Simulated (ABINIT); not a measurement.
An input for ABINIT 10.8.3 (SnS2 (Berndtite-2T)):

```
acell 3*1.0 Angstrom
rprim 
  3.639000000016 -0.000000000004 0.000000000000
  -1.819500000005 3.151466444388 0.000000000000
  0.000000000000 0.000000000000 5.868000000000
ntypat 2
znucl 50 16
natom 3
typat 1 2 2
xred 
  0.000000000000 0.000000000000 0.000000000000
  0.333333333333 0.666666666667 0.250000000000
  0.666666666667 0.333333333333 0.750000000000
pp_dirpath "pseudos"
pseudos "Sn.upf, S.upf"
ecut 38
ngkpt 3 3 2
nshiftk 1
shiftk 0 0 0
kptopt 1
chksymbreak 0
istwfk *1
occopt 1
irdwfk 1
optdriver 4
nband 98
gwcalctyp 10
ecutsigx 38
symsigma 1
nkptgw 6
kptgw 
  0.0000000000 0.0000000000 0.0000000000
  0.3333333333 0.0000000000 0.0000000000
  0.3333333333 0.3333333333 0.0000000000
  0.0000000000 0.0000000000 0.5000000000
  0.3333333333 0.0000000000 0.5000000000
  0.3333333333 0.3333333333 0.5000000000
bdgw 
  12 21
  12 21
  12 21
  12 21
  12 21
  12 21
ecuteps 4.8
irdscr 1
ppmodel 1
indata_prefix "in"
outdata_prefix "out"
tmpdata_prefix "tmp"
```

The database entry behind the starting cell differs from later determinations by our own check (c about 0.5 % short), so it need not match the best structure at ambient conditions.

```sh
OMP_NUM_THREADS=1 mpirun -n 8 abinit run.abi > log
```

**Question.** How long will it take on 8 MPI ranks of Arm Neoverse V1, shared host, and how much memory?

It took 25 s; on shared hardware allow 13 s to 51 s. Peak host memory was 1.8 GiB.

[Paths, hosts, dates, memory and timing lines, banners, echoed tables and standing remarks are left out of the program output.]

[Logs are printed without paths, hosts, clocks, repeated set-up lines and the standing remarks that a program may print on its own settings, such as how far it seeks lower states.]

[Runs of the session that timed out or met a known fault of the program may be left out.]

[Hosts, paths, dates, database ids (printed as entryN), source tags and the programs' standing remarks are cut or masked in the printed files.]

[G0W0 gaps are taken among the corrected bands and points alone; a level outside them can change the order at an edge.]

[Where the unnamed code stands beside ABINIT at settings called matched, ABINIT's density can come from a denser mesh and the files from another edition; pairs whose starting gaps differed by over 0.03 eV were left out, so agreement reads better than it is.]
